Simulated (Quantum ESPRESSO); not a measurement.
# NaBi (P4/mmm): zone-centre phonons, part 2 of 2

Which modes does NaBi (P4/mmm) have at the zone centre?

Quantum ESPRESSO 7.5; DFT LDA, scalar-relativistic, plane waves, PseudoDojo norm-conserving pseudopotentials.

So far. Step 2 (A first look): No gap opens on this mesh, so smearing is kept; the start stands at -1.9 GPa. Step 4 (Self-consistent run for the response): The cell stands at -0.0033 GPa, close enough for phonons. The relaxed cell has a = 3.328, c = 4.792 Å (conventional setting).

## (5) Zone-centre response

At q = 0 one unit cell holds all displacements; symmetry groups them into irreducible representations that are solved one by one. With smeared occupations no response to a homogeneous field can be asked.

ph.in

```
phonons
 &inputph
    prefix='x',
    outdir='./tmp',
    fildyn='g.dyn',
    tr2_ph=1.0d-18,
    alpha_mix(1)=0.4,
    nmix_ph=8,
 /
0.000000000000 0.000000000000 0.000000000000
```

Command:

```
$ OMP_NUM_THREADS=1 mpirun -n 4 ph.x -nk 4 -in ph.in > ph.out
```

Log:

```text
[banners, grids, parts of the stress and lines that vanish by symmetry left out]
[banner, memory and clock lines left out]
Program PHONON v.7.5

     ./tmp/x.save/

     IMPORTANT: XC functional enforced from input :
     Exchange-correlation= PW
                           (   1   4   0   0   0   0   0)
     Any further DFT definition will be discarded
     Please, verify this is what you really want

     G-vector sticks info

     Reading collected, re-writing distributed wavefunctions in ./tmp/

     Number and degeneracy of irreps per q-point
       N         xq(1)         xq(2)         xq(3)   N irreps
       1   0.000000000   0.000000000   0.000000000       4
        1   1   2   2

     Calculation of q =    0.0000000   0.0000000   0.0000000

     phonons

     bravais-lattice index     =            6
     lattice parameter (alat)  =       6.2892  a.u.
     unit-cell volume          =     358.1833 (a.u.)^3
     number of atoms/cell      =            2
     number of atomic types    =            2
     kinetic-energy cut-off    =      88.0000  Ry
     charge density cut-off    =     352.0000  Ry
     convergence threshold     =      1.0E-18
     beta                      =       0.4000
     number of iterations used =            8
     Exchange-correlation= PW
                           (   1   4   0   0   0   0   0)

     celldm(1)=    6.28923  celldm(2)=    0.00000  celldm(3)=    1.43983
     celldm(4)=    0.00000  celldm(5)=    0.00000  celldm(6)=    0.00000

     crystal axes: (cart. coord. in units of alat)
               a(1) = (  1.0000  0.0000  0.0000 )
               a(2) = (  0.0000  1.0000  0.0000 )
               a(3) = (  0.0000  0.0000  1.4398 )

     reciprocal axes: (cart. coord. in units 2 pi/alat)
               b(1) = (  1.0000  0.0000  0.0000 )
               b(2) = (  0.0000  1.0000  0.0000 )
               b(3) = (  0.0000  0.0000  0.6945 )

     Atoms inside the unit cell:

     Cartesian axes

     site n.  atom      mass           positions (alat units)
        1  Na     22.9898   tau(    1) = (    0.50000    0.50000    0.71992  )
        2  Bi    208.9804   tau(    2) = (    0.00000    0.00000    0.00000  )

     Computing dynamical matrix for
                    q = (   0.0000000   0.0000000   0.0000000 )

     17 Sym.Ops. (with q -> -q+G )

     G cutoff =  352.6778  (  39923 G-vectors)     FFT grid: ( 40, 40, 60)

     number of k points=   140  Marzari-Vanderbilt smearing, width (Ry)=  0.0200

     PseudoPot. # 1 for Na read from file:
     ./pseudo/Na.upf
     Pseudo is Norm-conserving, Zval =  9.0
     Using radial grid of 1968 points,  4 beta functions with:
                l(1) =   0
                l(2) =   0
                l(3) =   1
                l(4) =   1

     PseudoPot. # 2 for Bi read from file:
     ./pseudo/Bi.upf
     Pseudo is Norm-conserving + core correction, Zval = 15.0
     Using radial grid of 1454 points,  6 beta functions with:
                l(1) =   0
                l(2) =   0
                l(3) =   1
                l(4) =   1
                l(5) =   2
                l(6) =   2

     Mode symmetry, D_4h(4/mmm) point group:

     Atomic displacements:
     There are    4 irreducible representations

     Representation     1      1 modes -  To be done

     Representation     2      1 modes -  To be done

     Representation     3      2 modes -  To be done

     Representation     4      2 modes -  To be done

     Alpha used in Ewald sum =   2.8000

     Representation #   1 mode #   1

     Self-consistent Calculation
      iter #   1   av.it.:   6.8
      thresh= 1.000E-02 alpha_mix =  0.400 |ddv_scf|^2 =  1.904E-05
      iter #   2   av.it.:  10.1
      thresh= 4.364E-04 alpha_mix =  0.400 |ddv_scf|^2 =  1.184E-06
      iter #   3   av.it.:  10.3
      thresh= 1.088E-04 alpha_mix =  0.400 |ddv_scf|^2 =  1.473E-07
      iter #   4   av.it.:  10.1
      thresh= 3.837E-05 alpha_mix =  0.400 |ddv_scf|^2 =  3.534E-09
      iter #   5   av.it.:  10.8
      thresh= 5.944E-06 alpha_mix =  0.400 |ddv_scf|^2 =  1.695E-11
      iter #   6   av.it.:  10.4
      thresh= 4.117E-07 alpha_mix =  0.400 |ddv_scf|^2 =  1.509E-12
      iter #   7   av.it.:  10.5
      thresh= 1.228E-07 alpha_mix =  0.400 |ddv_scf|^2 =  1.854E-14
      iter #   8   av.it.:  11.1
      thresh= 1.362E-08 alpha_mix =  0.400 |ddv_scf|^2 =  5.536E-17
      iter #   9   av.it.:  10.7
      thresh= 7.440E-10 alpha_mix =  0.400 |ddv_scf|^2 =  1.229E-17
      iter #  10   av.it.:  11.3
      thresh= 3.505E-10 alpha_mix =  0.400 |ddv_scf|^2 =  4.545E-20

     End of self-consistent calculation

     Convergence has been achieved

     Representation #   2 mode #   2

     Self-consistent Calculation
      iter #   1   av.it.:   7.3
      thresh= 1.000E-02 alpha_mix =  0.400 |ddv_scf|^2 =  4.926E-05
      iter #   2   av.it.:  10.1
      thresh= 7.018E-04 alpha_mix =  0.400 |ddv_scf|^2 =  2.599E-07
      iter #   3   av.it.:  10.1
      thresh= 5.098E-05 alpha_mix =  0.400 |ddv_scf|^2 =  1.799E-08
      iter #   4   av.it.:  10.7
      thresh= 1.341E-05 alpha_mix =  0.400 |ddv_scf|^2 =  3.125E-10
[...]
End of self-consistent calculation

     Convergence has been achieved

     Representation #   3 modes #   3   4

     Self-consistent Calculation
[...]
End of self-consistent calculation

     Convergence has been achieved

     Representation #   4 modes #   5   6

     Self-consistent Calculation
[...]
iter #   3   av.it.:  10.5
      thresh= 5.732E-05 alpha_mix =  0.400 |ddv_scf|^2 =  8.217E-10
      iter #   4   av.it.:  11.5
      thresh= 2.866E-06 alpha_mix =  0.400 |ddv_scf|^2 =  6.846E-11
      iter #   5   av.it.:  11.6
      thresh= 8.274E-07 alpha_mix =  0.400 |ddv_scf|^2 =  9.976E-13
      iter #   6   av.it.:  10.8
      thresh= 9.988E-08 alpha_mix =  0.400 |ddv_scf|^2 =  1.599E-13
      iter #   7   av.it.:  11.6
      thresh= 3.998E-08 alpha_mix =  0.400 |ddv_scf|^2 =  8.474E-16
      iter #   8   av.it.:  12.0
      thresh= 2.911E-09 alpha_mix =  0.400 |ddv_scf|^2 =  3.835E-18
      iter #   9   av.it.:  11.6
      thresh= 1.958E-10 alpha_mix =  0.400 |ddv_scf|^2 =  6.716E-19

     End of self-consistent calculation

     Convergence has been achieved

     Number of q in the star =    1
     List of q in the star:
          1   0.000000000   0.000000000   0.000000000

     Diagonalizing the dynamical matrix

     q = (    0.000000000   0.000000000   0.000000000 )

 **************************************************************************
     freq (    1) =       0.136772 [THz] =       4.562229 [cm-1]
     freq (    2) =       0.168986 [THz] =       5.636751 [cm-1]
     freq (    3) =       0.168986 [THz] =       5.636751 [cm-1]
     freq (    4) =       3.141781 [THz] =     104.798550 [cm-1]
     freq (    5) =       3.141781 [THz] =     104.798550 [cm-1]
     freq (    6) =       5.009296 [THz] =     167.092119 [cm-1]
 **************************************************************************

     Mode symmetry, D_4h(4/mmm) point group:

     freq (   1-   1) =          4.6  [cm-1]   --> A_2u X_4' M_4'  I
     freq (   2-   3) =          5.6  [cm-1]   --> E_u  X_5' M_5'  I
     freq (   4-   5) =        104.8  [cm-1]   --> E_u  X_5' M_5'  I
     freq (   6-   6) =        167.1  [cm-1]   --> A_2u X_4' M_4'  I
```

Wall time 9.9 min (4 MPI ranks of Intel Xeon at 2.70GHz, shared host).

This step gave:

- largest acoustic frequency at the zone centre before the sum rule: 5.64 cm⁻¹
- highest optical zone-centre mode (no LO-TO term): 167.1 cm⁻¹
- lowest optical zone-centre mode: 104.8 cm⁻¹

The acoustic modes at Γ come out as far as 5.6 cm⁻¹ from zero, where they should vanish, a small numerical error.

## (6) Zone-centre analysis

A rigid shift of the crystal must cost nothing, but grids and finite bases break this; the acoustic sum rule is imposed before the matrix is diagonalised again.

dynmat.in

```
 &input
    fildyn='g.dyn',
    asr='crystal',
    fileig='dynmat.eig',
 /
```

Command:

```
$ dynmat.x -in dynmat.in > dynmat.out
```

Log:

```text
[banner, memory and clock lines left out]
Program DYNMAT v.7.5

     Reading Dynamical Matrix from file g.dyn
     ...Force constants read
     ...epsilon and Z* not read (not found on file)
     Acoustic Sum Rule: || Z*(ASR) - Z*(orig)|| =    0.000000E+00
     Acoustic Sum Rule: ||dyn(ASR) - dyn(orig)||=    7.679314E-04
     A direction for q was not specified:TO-LO splitting will be absent

     Polarizability (A^3 units)
     multiply by 1.000000 for Clausius-Mossotti correction
         0.000000    0.000000    0.000000
         0.000000    0.000000    0.000000
         0.000000    0.000000    0.000000

     IR activities are in (D/A)^2/amu units

# mode   [cm-1]    [THz]      IR
    1     -0.00   -0.0000    0.0000
    2     -0.00   -0.0000    0.0000
    3      0.00    0.0000    0.0000
    4    103.81    3.1122    0.0000
    5    103.81    3.1122    0.0000
    6    166.70    4.9977    0.0000
```

The job ended after 0.72 s (1 thread).

Numbers from this step:

```
highest optical zone-centre mode (no LO-TO term) : 166.7 cm⁻¹
lowest optical zone-centre mode                  : 103.8 cm⁻¹
```

Unit eigenvectors of the mass-weighted matrix after the sum rule; no LO-TO term. Modes at Γ, with each element's share of the kinetic energy:

| mode | frequency (cm⁻¹) | symmetry | Na % | Bi % |
| --- | --- | --- | --- | --- |
| 1 | 0.0 | acoustic | 10 | 90 |
| 2 | 0.0 | acoustic | 10 | 90 |
| 3 | 0.0 | acoustic | 10 | 90 |
| 4 | 103.8 | Eu | 90 | 10 |
| 5 | 103.8 | Eu | 90 | 10 |
| 6 | 166.7 | A2u | 90 | 10 |

Displacements in mode 5 (103.8 cm⁻¹), the largest set to 1:
```
Na1  1.00  0.00  0.00
Bi2 -0.11  0.00  0.00
```

Displacements in mode 6 (166.7 cm⁻¹), the largest set to 1:
```
Na1  0.00  0.00  1.00
Bi2  0.00  0.00 -0.11
```

The rule also moves an optical mode by 1.0 cm⁻¹.

## (7) Results

```yaml
space_group_after_relaxation: P4/mmm
volume_per_atom: 26.5 Å³
highest_optical_zone_centre_mode_no_lo_to_term: 166.7 cm⁻¹
lowest_optical_zone_centre_mode: 103.8 cm⁻¹
imaginary_optical_modes_at_the_zone_centre_no_q_mesh_in_this_session: none
```

**Reading.** At the LDA level the optical modes of NaBi (P4/mmm) at the zone centre run from 104 to 167 cm⁻¹. Left out of this account: PBE with PseudoDojo NC, since it is gradient-corrected and no frozen-mode check or second program bears its response out; PBEsol with PseudoDojo NC, since it is gradient-corrected and no frozen-mode check or second program bears its response out. What is said of the levels holds for those shown. These are harmonic frequencies at zero temperature: anharmonic shifts and linewidths and thermal expansion are left out. Spin-orbit coupling is left out, which can matter for the heavy elements here. In a metal the frequencies hang on the k mesh and the smearing, most of all near Kohn anomalies. The structure comes from a database and need not be the phase that is stable at ambient conditions.

[Host names and launcher messages were left out of these logs when they were recorded.]

[Logs are printed without paths, hosts, clocks, repeated set-up lines and the standing remarks that a program may print on its own settings, such as how far it seeks lower states.]

[Hosts, paths, dates, database ids (printed as entryN), source tags and the programs' standing remarks are cut or masked in the printed files.]
